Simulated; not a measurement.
# CaZrS3 (Pnma): the dielectric response by several routes, part 2 of 2

How strongly does CaZrS3 (Pnma) screen? Routes: perturbation theory, a sum over states and the RPA step of G0W0.

Linear response on LDA, plane waves, PAW. Known limits of the many-body steps: not at the basis limit; no spin-orbit coupling; coarse k mesh.

So far. Step 2 (Response to a homogeneous field): One over ε∞ averages 0.10, well under the quarter of exact exchange in PBE0, which by this rule of thumb may open the gap too far. Step 3 (Independent-particle spectrum): The sum gives ε∞ = 11.19, 10.85 and 10.42 without local fields.

**4. RPA screening from the G0W0 run**

G0W0 replaces the xc potential by the self-energy, built once from these orbitals. Only a window of levels is corrected, while the sums run over the empty bands that the input names.

This step: G0W0 on LDA, plane waves, PAW.

Input file input.yaml:

```yaml
crystal:
  lattice:
    - [7.082334, 0.0, 0.0]
    - [0.0, 9.662054, 0.0]
    - [0.0, 0.0, 6.5877]
  atoms:
    - { symbol: Ca, position: [0.09278, 0.25, 0.033387] }
    - { symbol: Ca, position: [0.40722, 0.75, 0.533387] }
    - { symbol: Ca, position: [0.59278, 0.25, 0.466613] }
    - { symbol: Ca, position: [0.90722, 0.75, 0.966613] }
    - { symbol: Zr, position: [0.0, 0.0, 0.5] }
    - { symbol: Zr, position: [0.5, 0.0, 0.0] }
    - { symbol: Zr, position: [0.5, 0.5, 0.0] }
    - { symbol: Zr, position: [0.0, 0.5, 0.5] }
    - { symbol: S, position: [0.190566, 0.56411, 0.816615] }
    - { symbol: S, position: [0.309434, 0.43589, 0.316615] }
    - { symbol: S, position: [0.690566, 0.93589, 0.683385] }
    - { symbol: S, position: [0.809434, 0.06411, 0.183385] }
    - { symbol: S, position: [0.809434, 0.43589, 0.183385] }
    - { symbol: S, position: [0.690566, 0.56411, 0.683385] }
    - { symbol: S, position: [0.309434, 0.06411, 0.316615] }
    - { symbol: S, position: [0.190566, 0.93589, 0.816615] }
    - { symbol: S, position: [0.965508, 0.25, 0.625417] }
    - { symbol: S, position: [0.534492, 0.75, 0.125417] }
    - { symbol: S, position: [0.465508, 0.25, 0.874583] }
    - { symbol: S, position: [0.034492, 0.75, 0.374583] }
kpoints:
  mp_grid: { grid: [2, 2, 2] }
hamiltonian:
  xc: lda
scf:
  occupations: { method: fixed }
gw:
  n_empty_bands: 873
  ecut_chi: 90.0
  qp_bands: [v4, c4]
  qp_kpoints: band_edges
  screening: { model: contour_deformation }
```

Run with:

```bash
$ dft run input.yaml --threads 24 --pin off --max-ram 82944MiB --backend cuda --events-out ev --progress --plain --runs-dir out --devices 1 --max-vram 78GiB
```

Numbers of over 12 decimals in the logs are rounded to 6 here.

What it wrote:

```text
GPUs: using 1 of 1 available (devices: 1).
[...]
Crystal: 20 atoms, lattice volume = 450.796 Å³
Basis set: ecut = 420 eV, 8793 PW (Γ)
Bands: 100, of which v1, the nominal top of the filled ones, is band 80 counted from 1 (79 counted from 0)
Symmetry: 8 space group operations
[...]
k-points: 8
[...]
2    83      8.5042   -10.2949    -4.6699   -15.6748  0.7261     9.2343     9.2142  root *
     2    84      8.5042   -10.2949    -4.6699   -15.6748  0.7261     9.2343     9.2142  root *
[...]
7    81      8.4521   -10.1849    -4.6401   -15.5142  0.7270     9.1598     9.1414  root
     7    82      8.4521   -10.1849    -4.6401   -15.5142  0.7270     9.1598     9.1414  root
     7    83      8.4521   -10.1849    -4.6401   -15.5142  0.7270     9.1598     9.1414  root
     7    84      8.4521   -10.1849    -4.6401   -15.5142  0.7270     9.1598     9.1414  root
[key lines of the parts left out:]
SCF converged after 7 iterations
```

It took 16 s on 1 × NVIDIA GB200 (shared by 2 runs) with 24 threads of Arm Neoverse V2, shared host; peak memory 3.6 GiB; 49 s of CPU time.

This step gave:

| Quantity | Value |
| --- | --- |
| bands summed | 953 |
| RPA ε∞ on this mesh (eigenvalues) | 11.56, 11.94, 14.63 |
| plane waves in the screening matrix | 879 |
| G0W0 gap on the mesh | 2.002 eV |
| k of the valence top | 0, 0, 0 |
| k of the conduction bottom | 0, 0, 0 |
| starting gap on the mesh | 1.092 eV |
| least direct G0W0 gap on the computed points | 2.002 eV |

The gap on the mesh goes from 1.09 eV to 2.00 eV, a correction of +0.91 eV. Between the two edge states, bare exchange in place of the xc potential would open the gap by 7.56 eV, and correlation takes back 6.65 eV.

Mean over the mesh in bins of 0.25 1/Å. The static inverse dielectric function, diagonal by length of q+G:

```
length of q+G (Å⁻¹)  static inverse dielectric function, diagonal
               0.33                                         0.142
               0.53                                         0.183
               0.73                                         0.242
               1.02                                         0.325
               1.27                                         0.400
               1.48                                         0.461
               1.73                                         0.533
               2.00                                         0.603
               2.26                                         0.666
               2.51                                         0.714
               2.75                                         0.753
               3.01                                         0.789
               3.26                                         0.821
               3.50                                         0.848
               3.74                                         0.874
               4.00                                         0.897
               4.26                                         0.918
               4.50                                         0.934
               4.74                                         0.948
```

**5. The values together**

Times are wall times on 1 × NVIDIA GB200 (shared by 2 runs) with 24 threads of Arm Neoverse V2, shared host, good to a factor of about two.

```
                                          method                            mesh  ε∞, low  middle   high   mean  time
perturbation theory (local fields and xc kernel)  4×2×4 (response on 384 points)     9.40   10.00  10.33   9.91  15 s
               sum over states (no local fields)                           4×4×4    10.42   10.85  11.19  10.82  33 s
           RPA with local fields, on the GW mesh                           2×2×2    11.56   11.94  14.63  12.71  16 s
```

**6. Summary of results**

```json
{
  "perturbation theory (local fields and xc kernel)": "9.40, 10.00, 10.33",
  "sum over states (no local fields)": "10.42, 10.85, 11.19",
  "RPA with local fields, on the GW mesh": "11.56, 11.94, 14.63"
}
```

What this shows: Mean Born effective charge: Ca1 2.47, Zr5 7.14, S9 -3.22, S17 -3.18 e. Distinct peaks of the ε₂ (xx) stand at 2.6 and 6.7 eV; the one at 2.6 eV is strongest. The loss function (xx) has its highest peak at 18.1 eV. The sum without local fields gives 10.82 in the mean against 9.91 by perturbation theory; local fields lower ε∞ and the xc kernel gives part of it back, though the sum also carries the error of its own mesh. The RPA values on the 2×2×2 mesh average 1.28 times those of perturbation theory (means 12.71 and 9.91, which can hide unlike anisotropies). Without the xc kernel RPA should lie a little lower; it lies higher here. Perturbation theory sums its response on a denser mesh of its own, so the coarser sum of the GW run is the likely cause. LDA usually puts the gap too low, which tends to raise ε∞. Ions are clamped, so the lattice part of the static constant is not in these numbers.

[Paths, hosts, dates, memory and timing lines, banners, echoed tables and standing remarks are left out of the program output.]

[Logs are printed without paths, hosts, clocks, repeated set-up lines and the standing remarks that a program may print on its own settings, such as how far it seeks lower states.]

[Runs of the session that timed out or met a known fault of the program may be left out.]

[Cells called generated may have been cut or substituted from an entry of the Crystallography Open Database or the Materials Project.]

[Hosts, paths, dates, database ids (printed as entryN), source tags and the programs' standing remarks are cut or masked in the printed files.]
